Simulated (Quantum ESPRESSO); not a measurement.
## AlAs (F-43m): zone-centre phonons

Which modes does AlAs (F-43m) have at the zone centre?

Method: DFT LDA, scalar-relativistic, plane waves, GBRV ultrasoft pseudopotentials, in Quantum ESPRESSO 7.5.

## Step 1: The structure

Symmetry: F-43m, No. 216, cubic system. Conventional cell: a = 5.661 Å, b = 5.661 Å, c = 5.661 Å, α = 90.00°, β = 90.00°, γ = 90.00°. Nearest to Al lie 4 As at 2.45 Å. Nearest to As lie 4 Al at 2.45 Å. Farther neighbours are not listed.

## Step 2: A probe with smearing

A cheap run with smearing and empty bands tells whether the crystal has a gap, which decides between fixed occupations and smearing later on.

File probe.in:

```
&CONTROL
  calculation = 'scf'
  prefix      = 'x'
  outdir      = './tmp'
  pseudo_dir  = './pseudo'
  tprnfor     = .true.
  tstress     = .true.
  verbosity   = 'high'
/
&SYSTEM
  ibrav       = 0
  nat         = 2
  ntyp        = 2
  ecutwfc     = 40.0
  ecutrho     = 240.0
  occupations = 'smearing'
  smearing    = 'gaussian'
  degauss     = 0.01
/
&ELECTRONS
  conv_thr         = 1.0d-07
  mixing_beta      = 0.7
  electron_maxstep = 100
/
ATOMIC_SPECIES
 Al     26.9815  Al.upf
 As     74.9216  As.upf
CELL_PARAMETERS angstrom
     0.000000000    2.830400000    2.830400000
     2.830400000    0.000000000    2.830400000
     2.830400000    2.830400000    0.000000000
ATOMIC_POSITIONS crystal
 Al     0.000000000   0.000000000   0.000000000
 As     0.250000000   0.250000000   0.250000000
K_POINTS automatic
 6 6 6 0 0 0
```

Launch:

```console
OMP_NUM_THREADS=1 mpirun -n 4 pw.x -nk 4 -in probe.in > probe.out
```

Log:

```text
[banners, grids, parts of the stress and lines that vanish by symmetry left out]
Program PWSCF v.7.5
     Message from routine setup:
     using ibrav=0 with symmetry is DISCOURAGED, use correct ibrav instead
[...]
kinetic-energy cutoff     =      40.0000  Ry
     charge density cutoff     =     240.0000  Ry
     scf convergence threshold =      1.0E-07
[...]
Exchange-correlation= SLA  PZ   NOGX NOGC
                           (   1   1   0   0   0   0   0)
[...]
24 Sym. Ops. (no inversion) found
[...]
(     0          1          0      )
                  (     0          0          1      )
[...]
( -0.0000000  1.0000000  0.0000000 )
                  ( -0.0000000  0.0000000  1.0000000 )
[...]
(     1          0         -1      )
                  (     0          0         -1      )
[...]
(  0.0000000  1.0000000 -0.0000000 )
[...]
(     1         -1          0      )
                  (     0         -1          0      )
[...]
(  0.0000000 -0.0000000  1.0000000 )
                  (  0.0000000 -1.0000000  0.0000000 )
[...]
number of k points=    16  Gaussian smearing, width (Ry)=  0.0100
[...]
End of self-consistent calculation
[...]
the Fermi energy is     5.3143 ev
!    total energy              =     -46.51731152 Ry
[...]
convergence has been achieved in   6 iterations
[...]
atom    1 type  1   force =     0.00000000    0.00000000   -0.00000000
     atom    2 type  2   force =    -0.00000000    0.00000000    0.00000000
[...]
Total force =     0.000000     Total SCF correction =     0.000000
[...]
total   stress  (Ry/bohr**3)                   (kbar)     P=       -9.53
[...]
XML data file, charge density, pseudopotentials, collected wavefunctions

   JOB DONE.
```

Run time: 2.7 s. Hardware: 4 MPI ranks of Arm Neoverse N1, shared host.

Read from the output:

- volume per atom: 22.67 Å³
- pressure: -0.953 GPa
- gap on the k-mesh: 1.327 eV

A gap of 1.3 eV opens on this mesh, so the crystal is taken as an insulator; the start stands at -0.95 GPa.

## Step 3: Relaxation

The harmonic expansion starts where the forces on the atoms vanish, and stress shifts the frequencies, so cell and atoms are relaxed with tight thresholds.

File relax.in:

```
&CONTROL
  calculation   = 'vc-relax'
  prefix        = 'x'
  outdir        = './tmp'
  pseudo_dir    = './pseudo'
  tprnfor       = .true.
  tstress       = .true.
  forc_conv_thr = 2.0d-05
  etot_conv_thr = 1.0d-07
  nstep         = 40
/
&SYSTEM
  ibrav       = 0
  nat         = 2
  ntyp        = 2
  ecutwfc     = 40.0
  ecutrho     = 240.0
  occupations = 'fixed'
  nbnd        = 6
/
&ELECTRONS
  conv_thr         = 1.0d-11
  mixing_beta      = 0.7
  electron_maxstep = 100
/
&IONS
/
&CELL
  press_conv_thr = 0.2
/
ATOMIC_SPECIES
 Al     26.9815  Al.upf
 As     74.9216  As.upf
CELL_PARAMETERS angstrom
     0.000000000    2.830400000    2.830400000
     2.830400000    0.000000000    2.830400000
     2.830400000    2.830400000    0.000000000
ATOMIC_POSITIONS crystal
 Al     0.000000000   0.000000000   0.000000000
 As     0.250000000   0.250000000   0.250000000
K_POINTS automatic
 8 8 8 0 0 0
```

Launch:

```console
OMP_NUM_THREADS=1 mpirun -n 4 pw.x -nk 4 -in relax.in > relax.out
```

Log:

```text
[banners, grids, parts of the stress and lines that vanish by symmetry left out]
[banner, memory and clock lines left out]
Program PWSCF v.7.5

[...]
kinetic-energy cutoff     =      40.0000  Ry
     charge density cutoff     =     240.0000  Ry
     scf convergence threshold =      1.0E-11
[...]
energy convergence thresh.=      1.0E-07
     force convergence thresh. =      2.0E-05
     press convergence thresh. =      2.0E-01
     Exchange-correlation= SLA  PZ   NOGX NOGC
                           (   1   1   0   0   0   0   0)
[...]
24 Sym. Ops. (no inversion) found
[...]
number of k points=    29
[...]
End of self-consistent calculation
[...]
highest occupied, lowest unoccupied level (ev):     4.6284    5.9608
!    total energy              =     -46.51816723 Ry
[...]
convergence has been achieved in  10 iterations
[...]
atom    1 type  1   force =     0.00000000    0.00000000    0.00000000
     atom    2 type  2   force =     0.00000000    0.00000000   -0.00000000
     Total force =     0.000000     Total SCF correction =     0.000000
[...]
total   stress  (Ry/bohr**3)                   (kbar)     P=       -9.73
[...]
number of bfgs steps    =   0
[...]
CELL_PARAMETERS (angstrom)
[...]
ATOMIC_POSITIONS (crystal)
Al               0.0000000000        0.0000000000        0.0000000000
As               0.2500000000        0.2500000000        0.2500000000
[...]
New effective cutoffs (rho, wfc):  239.52   40.12
[...]
End of self-consistent calculation
[...]
highest occupied, lowest unoccupied level (ev):     4.6754    5.9994
!    total energy              =     -46.51824896 Ry
[...]
convergence has been achieved in   5 iterations
[...]
atom    1 type  1   force =     0.00000000   -0.00000000   -0.00000000
     atom    2 type  2   force =     0.00000000   -0.00000000    0.00000000
     Total force =     0.000000     Total SCF correction =     0.000000
[...]
total   stress  (Ry/bohr**3)                   (kbar)     P=       -6.13
[...]
number of bfgs steps    =   1
[...]
CELL_PARAMETERS (angstrom)
[...]
ATOMIC_POSITIONS (crystal)
Al              -0.0000000000        0.0000000000       -0.0000000000
As               0.2500000000        0.2500000000        0.2500000000
[...]
New effective cutoffs (rho, wfc):  240.72   40.32
[...]
End of self-consistent calculation
[...]
highest occupied, lowest unoccupied level (ev):     4.7464    6.0577
!    total energy              =     -46.51829824 Ry
[...]
convergence has been achieved in   7 iterations
[...]
atom    1 type  1   force =    -0.00000000   -0.00000000   -0.00000000
     atom    2 type  2   force =    -0.00000000   -0.00000000    0.00000000
     Total force =     0.000000     Total SCF correction =     0.000000
[...]
total   stress  (Ry/bohr**3)                   (kbar)     P=       -0.58
[...]
number of bfgs steps    =   2
[...]
CELL_PARAMETERS (angstrom)
[...]
ATOMIC_POSITIONS (crystal)
[...]
New effective cutoffs (rho, wfc):  240.84   40.35
[...]
End of self-consistent calculation
[...]
highest occupied, lowest unoccupied level (ev):     4.7539    6.0638
!    total energy              =     -46.51829870 Ry
[...]
convergence has been achieved in   6 iterations
[...]
atom    1 type  1   force =    -0.00000000    0.00000000   -0.00000000
     atom    2 type  2   force =     0.00000000    0.00000000    0.00000000
     Total force =     0.000000     Total SCF correction =     0.000000
[...]
total   stress  (Ry/bohr**3)                   (kbar)     P=        0.01
[...]
number of bfgs steps    =   3
[...]
small trust_radius: resetting bfgs history
[...]
CELL_PARAMETERS (angstrom)
[...]
ATOMIC_POSITIONS (crystal)
[...]
New effective cutoffs (rho, wfc):  240.84   40.35
[...]
End of self-consistent calculation
[...]
highest occupied, lowest unoccupied level (ev):     4.7538    6.0638
!    total energy              =     -46.51829870 Ry
[...]
convergence has been achieved in   2 iterations
[...]
atom    1 type  1   force =     0.00000000    0.00000000   -0.00000000
     atom    2 type  2   force =    -0.00000000    0.00000000   -0.00000000
     Total force =     0.000000     Total SCF correction =     0.000000
[...]
total   stress  (Ry/bohr**3)                   (kbar)     P=        0.00
[...]
bfgs converged in   5 scf cycles and   4 bfgs steps
[...]
End of BFGS Geometry Optimization
     Final enthalpy           =     -46.5182987019 Ry
     File ./tmp/x.bfgs deleted, as requested
[...]
CELL_PARAMETERS (angstrom)
[...]
ATOMIC_POSITIONS (crystal)
Al              -0.0000000000        0.0000000000       -0.0000000000
As               0.2500000000        0.2500000000        0.2500000000
[...]
Final scf calculation at the relaxed structure.
[...]
kinetic-energy cutoff     =      40.0000  Ry
     charge density cutoff     =     240.0000  Ry
     scf convergence threshold =      1.0E-13
[...]
press convergence thresh. =      2.0E-01
     Exchange-correlation= SLA  PZ   NOGX NOGC
                           (   1   1   0   0   0   0   0)
[...]
24 Sym. Ops. (no inversion) found
[...]
number of k points=    29
[...]
End of self-consistent calculation
[...]
highest occupied, lowest unoccupied level (ev):     4.7539    6.0638
!    total energy              =     -46.51829280 Ry
[...]
convergence has been achieved in  14 iterations
[...]
atom    1 type  1   force =     0.00000000   -0.00000000    0.00000000
     atom    2 type  2   force =    -0.00000000    0.00000000   -0.00000000
     Total force =     0.000000     Total SCF correction =     0.000000
[...]
total   stress  (Ry/bohr**3)                   (kbar)     P=       -0.01
[...]
XML data file, charge density, pseudopotentials, collected wavefunctions
```

Wall time 15 s (4 MPI ranks); 58 s of CPU time.

Step by step:

| step | energy less that of the first step (eV) | largest force (eV/Å) | pressure (GPa) | volume (Å³) |
| --- | --- | --- | --- | --- |
| 1 | 0.0000 | 0.0000 | -0.97 | 45.35 |
| 2 | -0.0011 | 0.0000 | -0.61 | 45.13 |
| 3 | -0.0018 | 0.0000 | -0.06 | 44.79 |
| 4 | -0.0018 | 0.0000 | 0.00 | 44.75 |
| 5 | -0.0018 | 0.0000 | 0.00 | 44.76 |
| 6 | -0.0017 | 0.0000 | 0.00 | 44.76 |

| conventional cell, symmetrised | before | after | change |
| --- | --- | --- | --- |
| a (Å) | 5.661 | 5.636 | -0.4 % |
| b (Å) | 5.661 | 5.636 | -0.4 % |
| c (Å) | 5.661 | 5.636 | -0.4 % |
| volume (Å³/atom) | 22.67 | 22.38 | -1.3 % |

The relaxed structure:

```
CELL_PARAMETERS angstrom
0.00000 2.81798 2.81798
2.81798 0.00000 2.81798
2.81798 2.81798 0.00000
ATOMIC_POSITIONS crystal
Al 0.00000 0.00000 0.00000
As 0.25000 0.25000 0.25000
```

The last row of the table of steps is pw.x's closing run on a basis chosen anew for the final cell, so its energy can jump.

Numbers from this step:

```
volume per atom   : 22.38 Å³
pressure          : -0.001 GPa
gap on the k-mesh : 1.310 eV
```

The volume changes by -1.3 % from the cell with which this run began.

## Step 4: Ground state

The response is built on this ground state, so it is converged far tighter than an energy would need. With a gap, occupations are fixed, which also allows the response to an electric field.

File scf.in:

```
&CONTROL
  calculation = 'scf'
  prefix      = 'x'
  outdir      = './tmp'
  pseudo_dir  = './pseudo'
  tprnfor     = .true.
  tstress     = .true.
/
&SYSTEM
  ibrav       = 0
  nat         = 2
  ntyp        = 2
  ecutwfc     = 40.0
  ecutrho     = 240.0
  occupations = 'fixed'
  nbnd        = 6
/
&ELECTRONS
  conv_thr         = 1.0d-12
  mixing_beta      = 0.7
  electron_maxstep = 100
/
ATOMIC_SPECIES
 Al     26.9815  Al.upf
 As     74.9216  As.upf
CELL_PARAMETERS angstrom
     0.000000000    2.817978060    2.817978060
     2.817978060    0.000000000    2.817978060
     2.817978060    2.817978060    0.000000000
ATOMIC_POSITIONS crystal
 Al     0.000000000   0.000000000   0.000000000
 As     0.250000000   0.250000000   0.250000000
K_POINTS automatic
 8 8 8 0 0 0
```

Launch:

```console
OMP_NUM_THREADS=1 mpirun -n 4 pw.x -nk 4 -in scf.in > scf.out
```

Log:

```text
[banners, grids, parts of the stress and lines that vanish by symmetry left out]
[banner, memory and clock lines left out]
Program PWSCF v.7.5

[...]
kinetic-energy cutoff     =      40.0000  Ry
     charge density cutoff     =     240.0000  Ry
     scf convergence threshold =      1.0E-12
[...]
Exchange-correlation= SLA  PZ   NOGX NOGC
                           (   1   1   0   0   0   0   0)
[...]
24 Sym. Ops. (no inversion) found
[...]
number of k points=    29
[...]
End of self-consistent calculation
[...]
highest occupied, lowest unoccupied level (ev):     4.7539    6.0638
!    total energy              =     -46.51829280 Ry
[...]
convergence has been achieved in  10 iterations
[...]
atom    1 type  1   force =     0.00000000    0.00000000    0.00000000
     atom    2 type  2   force =     0.00000000    0.00000000    0.00000000
     Total force =     0.000000     Total SCF correction =     0.000000
[...]
total   stress  (Ry/bohr**3)                   (kbar)     P=       -0.01
[...]
XML data file, charge density, pseudopotentials, collected wavefunctions
```

It took 4.2 s on 4 MPI ranks; 16 s of CPU time.

The cell stands at -0.001 GPa, close enough for phonons.

(Continued in part 2 of 2.)

[Host names and launcher messages were left out of these logs when they were recorded.]

[Logs are printed without paths, hosts, clocks, repeated set-up lines and the standing remarks that a program may print on its own settings, such as how far it seeks lower states.]

[Hosts, paths, dates, database ids (printed as entryN), source tags and the programs' standing remarks are cut or masked in the printed files.]
